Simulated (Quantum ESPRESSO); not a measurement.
Computed results, one entry a study.

**Mg (Im-3m): phonons by linear response**

Symmetry: Im-3m, No. 229, cubic system. The conventional cell has a = 3.510 Å, b = 3.510 Å, c = 3.510 Å, α = 90.00°, β = 90.00°, γ = 90.00°. Nearest to Mg lie 8 Mg at 3.04 Å.

| Property | Result |
| --- | --- |
| method | DFT LDA, scalar-relativistic, plane waves, PseudoDojo norm-conserving pseudopotentials |
| program | Quantum ESPRESSO 7.5 |
| settings of one run | cutoff 92 Ry, 16×16×16 k-mesh, Marzari-Vanderbilt occupations, smearing width 0.02 Ry, response threshold 1.00e-18, 4×4×4 q-mesh |
| notes | This is not the structure that Mg takes at ambient pressure and room temperature (hexagonal, No. 194); it is a model or a phase of other conditions. These are harmonic frequencies at zero temperature: anharmonic shifts and linewidths and thermal expansion are left out. In a metal the frequencies hang on the k mesh and the smearing, most of all near Kohn anomalies. The structure comes from a database and need not be the phase that is stable at ambient conditions. |
| space group after relaxation | Im-3m |
| volume per atom | 21.6 Å³ |
| q mesh | 4×4×4 |
| lowest mode on the q mesh (acoustic ones at the zone centre apart) | -34.8 cm⁻¹ |
| imaginary modes on the q mesh | yes |

Mg (Im-3m) is unstable: a mode solved on the 4×4×4 mesh is imaginary, 35i cm⁻¹; its spectrum reaches 259 cm⁻¹. The most unstable solved mode lies at q = (0, 0, -0.5), on the zone boundary, so the distortion that it points to doubles the cell.

Wall times in the study that this comes from, which may hold more runs than are used here (LDA, Mg, 1 atom), on shared hosts:

| program | run | k-mesh | cutoff | q-mesh | hardware | runs | wall time |
| --- | --- | --- | --- | --- | --- | --- | --- |
| Quantum ESPRESSO's pw.x | SCF | 8×8×8 | 92 Ry | – | 4 MPI ranks of Arm Neoverse V2 | 1 | 1.6 s |
| Quantum ESPRESSO's pw.x | cell relaxation | 14×14×14 | 110 Ry | – | 4 MPI ranks of Arm Neoverse V2 | 1 | 29 s |
| Quantum ESPRESSO's pw.x | SCF | 16×16×16 | 92 Ry | – | 4 MPI ranks of Arm Neoverse V2 | 1 | 6.8 s |
| Quantum ESPRESSO's ph.x | phonons by linear response | 16×16×16 | 92 Ry | 4×4×4 | 4 MPI ranks of Arm Neoverse V2 | 1 | 38 min |
| Quantum ESPRESSO's q2r.x | real-space force constants | 16×16×16 | 92 Ry | 4×4×4 | 1 thread of Arm Neoverse V2 | 1 | 0.46 s |
| Quantum ESPRESSO's matdyn.x | phonon dispersion | 16×16×16 | 92 Ry | 4×4×4 | 1 thread of Arm Neoverse V2 | 2 | 0.46 s each |
| Quantum ESPRESSO's matdyn.x | phonon density of states | 16×16×16 | 92 Ry | 4×4×4 | 1 thread of Arm Neoverse V2 | 1 | 3.2 s |

Each time is that of one step. Some steps read the files of earlier runs, which need not all be listed here.

[Hosts, paths, dates, database ids (printed as entryN), source tags and the programs' standing remarks are cut or masked in the printed files.]
